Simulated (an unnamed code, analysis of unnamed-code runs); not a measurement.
# BN (F-43m): Ca_B, q = 0, part 2 of 2

How does the lattice of BN (F-43m) respond to Ca_B at charge 0, and which states lie at the filling edge? The model is a cell of 216 host atoms with 1 B taken out and 1 Ca put in.

unnamed code; plane-wave PAW DFT, r2SCAN; relaxation and single points of a defect supercell.

So far: The structure; Relaxation, r2SCAN.

**2. Relaxation, r2SCAN (continued)**

Level of this step: plane-wave PAW DFT, r2SCAN; relaxation of all atoms of a defect supercell (unnamed code).

Step by step:

| step | energy less that of the first step (eV) | largest force component (eV/Å) |
| --- | --- | --- |
| 1 | 0.0000 | 16.5448 |
| 2 | -18.4773 | 9.3315 |
| 3 | -25.9116 | 3.0110 |
| 4 | -27.3522 | 0.5077 |
| 5 | -27.3882 | 0.0777 |
| 6 | -27.3892 | 0.0638 |
| 7 | -27.3899 | 0.0283 |
| 8 | -27.3906 | 0.0337 |
| 9 | -27.3908 | 0.0317 |
| 10 | -27.3909 | 0.0118 |
| 11 | -27.3909 | 0.0028 |

The atoms that moved most (Å, from the sites as typed, ahead of the random displacement):

| atom | dx | dy | dz | length |
| --- | --- | --- | --- | --- |
| N112 | 0.295 | -0.295 | -0.236 | 0.480 |
| N118 | -0.294 | 0.294 | -0.235 | 0.478 |
| N119 | 0.169 | 0.169 | 0.189 | 0.305 |
| N109 | -0.169 | -0.169 | 0.189 | 0.305 |
| Ca116 | 0.001 | -0.001 | -0.218 | 0.218 |
| B178 | 0.078 | -0.078 | -0.012 | 0.111 |
| B114 | -0.078 | 0.078 | -0.012 | 0.111 |
| B209 | 0.082 | -0.048 | -0.052 | 0.108 |

The largest force component ends at 0.0028 eV/Å, within the tolerance of 0.01 eV/Å. The energy fell by 27.39 eV, counted from the randomly displaced start.

Neighbours of Ca116 at the end:

| atom | distance (Å) |
| --- | --- |
| N112 | 1.927 |
| N118 | 1.927 |
| N119 | 2.002 |
| N109 | 2.003 |
| B209 | 2.499 |
| B131 | 2.499 |
| B139 | 2.499 |
| B137 | 2.500 |

**3. Single point**

This run also reports how far each state near the gap is spread, and the spin density at the nuclei.

Input file q0_M1.point/input.yaml:

```yaml
crystal:
  checkpoint: "../q0_M1.relax_smeared.run"
  host: checkpoint
basis:
  ecutwfc: 500
  xc_grid: 2
hamiltonian:
  xc: r2scan
kpoints:
  mp_grid: { grid: [1, 1, 1] }
magnetization:
  spin_polarized: true
  initial_magnetization: 1
  spin_locking: { lock_magnetization: hard }
scf:
  occupations: { method: fermi_dirac, width: 0.01 }
  max_iter: 60
output:
  forces: true
  eigenvalues: true
  charged_corrections:
    epsilon: 4.63
    static_epsilon: 6.92
    defect_position: [0.5, 0.5, 0.666667]
  eigenstates: { localisation: true }
  populations: true
  efg: {}
  band_densities: [{ bands: [v1, v1] }, { bands: [c1, c1] }]
  write_density: true
  write_potential: true
  volumetric_format: npy
checkpoint:
  read: "../q0_M1.relax_smeared.run"
  write: "../q0_M1.point.run"
  compress: false
  write_wavefunctions: false
  write_every: 100000
```

Launch:

```sh
> dft run input.yaml --threads 12 --pin off --max-ram 56524MiB --backend cuda --events-out ev --progress --plain --runs-dir out
```

Numbers of over 12 decimals in the logs are rounded to 6 here.

The program printed:

```text
[...]
crystal.checkpoint: the structure is that of <dir>, a `relax` run, at its step 11: its result, under r2scan at a charge of 0 e; 216 atoms read, 0 with a starting moment; crystal.structure_sha256 for t [...]
[...]
Crystal: 216 atoms, lattice volume = 1269.968 Å³
Basis set: ecut = 500 eV, 32231 PW (Γ), exchange–correlation on 160×160×160 points (8 copies of the dense FFT grid, shifted against one another)
Bands: 652, of which v1, the nominal top of the filled ones, is band 436 counted from 1 (435 counted from 0)
[...]
k-points: 1
[...]
SCF iter   1: F=—  HF=-60406.041695 eV  |F-HF|=—  |Δ(HF+E_count)|=         —  Δρ=4.02e-7 (↑3.96e-7 ↓4.02e-7)  dr2=4.40e-9  dr2_τ=1.09e-10  dr2_m=5.99e-11  M=1.000 μB ∫|m|=1.206 μB  β_m=1.20  ethr=1.59 [...]
[...]
SCF 1 converged in 2 iterations: F = -60406.041695 eV  dr2 = 2.50e-9
[...]
SCF converged after 2 iterations
[...]
spilling = 0.004226 (of n_electrons = 871.000000)
--- Band densities, each state counted as filled ---
[...]
```

The job ended after 18 s (1 × NVIDIA GB200 with 12 threads of Arm Neoverse V2, shared host; peak memory 2.6 GiB).

States next to the filling edge at the first k-point, on the run's own zero (eigenstates.tsv). The participation number counts the atoms that a state is spread over, of 216; bands count from 0.

| spin | band | energy (eV) | occupation | participation | largest share on | share |
| --- | --- | --- | --- | --- | --- | --- |
| down | 429 | 11.081 | 1.00 | 101.3 | N109 | 0.04 |
| down | 430 | 11.093 | 1.00 | 127.1 | N119 | 0.02 |
| down | 431 | 11.152 | 1.00 | 150.7 | N118 | 0.01 |
| down | 432 | 11.283 | 1.00 | 11.6 | N109 | 0.14 |
| down | 433 | 11.558 | 1.00 | 10.8 | N109 | 0.20 |
| down | 434 | 11.629 | 1.00 | 17.8 | N118 | 0.11 |
| down | 435 | 12.134 | 0.00 | 6.5 | N112 | 0.27 |
| down | 436 | 16.180 | 0.00 | 200.1 | Ca116 | 0.01 |
| down | 437 | 16.203 | 0.00 | 193.7 | Ca116 | 0.01 |
| down | 438 | 16.238 | 0.00 | 199.8 | Ca116 | 0.01 |
| down | 439 | 17.378 | 0.00 | 164.0 | B106 | 0.01 |
| up | 430 | 10.975 | 1.00 | 21.4 | N118 | 0.15 |
| up | 431 | 11.074 | 1.00 | 102.6 | N109 | 0.04 |
| up | 432 | 11.104 | 1.00 | 84.9 | N119 | 0.06 |
| up | 433 | 11.291 | 1.00 | 45.2 | N118 | 0.09 |
| up | 434 | 11.497 | 1.00 | 11.1 | N109 | 0.20 |
| up | 435 | 11.558 | 1.00 | 10.8 | N119 | 0.20 |
| up | 436 | 16.168 | 0.00 | 199.0 | Ca116 | 0.01 |
| up | 437 | 16.195 | 0.00 | 193.4 | Ca116 | 0.01 |
| up | 438 | 16.235 | 0.00 | 199.8 | Ca116 | 0.01 |
| up | 439 | 17.376 | 0.00 | 163.7 | B106 | 0.01 |
| up | 440 | 17.397 | 0.00 | 170.0 | B107 | 0.01 |

Under r2SCAN at the zone centre alone, the highest filled state is spin down, spread over 18 of 216 atoms, and the lowest empty one, 0.51 eV above it, is spin down, spread over 6 of 216 atoms.

The largest moments in the atoms' spheres: N112 0.22, N118 0.21, Ca116 0.05, N135 0.02, N205 0.02, N141 0.02 μB.

Isotropic hyperfine couplings from the contact spin densities (Fermi contact term with core polarisation, no dipolar part), the largest:

| atom | isotope | distance from the centre (Å) | contact spin density (e/Å³) | A (MHz) |
| --- | --- | --- | --- | --- |
| N112 | 14N | 2.04 | 0.392 | 18.8 |
| N118 | 14N | 2.04 | 0.381 | 18.3 |
| B209 | 11B | 2.65 | -0.0631 | -13.4 |
| B131 | 11B | 2.65 | -0.0631 | -13.4 |
| B139 | 11B | 2.65 | -0.0623 | -13.2 |
| B137 | 11B | 2.65 | -0.0623 | -13.2 |
| B178 | 11B | 2.66 | -0.0429 | -9.1 |
| B114 | 11B | 2.66 | -0.0422 | -9.0 |
| Ca116 | 43Ca | 0.22 | -0.147 | 6.6 |
| N135 | 14N | 4.02 | 0.115 | 5.5 |

From the caveats of place-levels on the r2SCAN run of this state at the zone centre alone, each cut to its opening words:

- charge 0 (1 μB): its only k-point is the zone centre, where a defect's energies can be off by tenths of an eV or more
- charge 0 (1 μB): flagged: stability check not made

**4. Outcome**

```json
{"charge": "0", "total moment": "1.00 μB, locked in the input", "energy gained in the first finished relaxation of this state as set up": "27.39 eV, from the randomly displaced start", "largest displacement from the ideal sites": "0.48 Å", "neighbours of Ca116": "N 1.93, N 1.93, N 2.00, N 2.00, B 2.50, B 2.50, B 2.50, B 2.50 Å", "move of Ca116 off its site": "0.22 Å", "highest filled state at the first k-point": "spin down, spread over 18 of 216 atoms", "lowest empty state at the first k-point": "0.51 eV above it, spin down, spread over 6 of 216 atoms", "largest moment in an atom's sphere": "0.22 μB on N112; 1 other comes within a tenth of that", "largest contact hyperfine coupling": "18.8 MHz (14N, N112)"}
```

What this shows: At charge 0 the cell relaxes by 27.39 eV from its start (a figure that depends in part on that start) in its first finished relaxation; after the last one (r2SCAN) atoms stand up to 0.48 Å from the ideal sites; at the first k-point the highest filled state is spread over 18 of 216 atoms and the lowest empty one lies 0.51 eV above it. place-levels (r2SCAN) holds charge 0 at 1 μB, and puts (0/−1) at 1.02 eV above the valence top, with a gap of 5.00 eV. The energy fell by 27.391 eV from the randomly displaced start; against the sites as typed, N112 ends farthest off, by 0.48 Å. Keep in mind: r2SCAN makes the gap too small and tends to spread out bound carriers.

[Logs are printed without paths, hosts, clocks, repeated set-up lines and the standing remarks that a program may print on its own settings, such as how far it seeks lower states.]

[Hosts, paths, dates, database ids (printed as entryN), source tags and the programs' standing remarks are cut or masked in the printed files.]

[A defect's name tells the site on which it was built; relaxed atoms can leave that site.]

[For some hosts the program warned that the k-mesh of the response run may be too coarse for force constants and the static dielectric constant; such warnings are not shown here.]
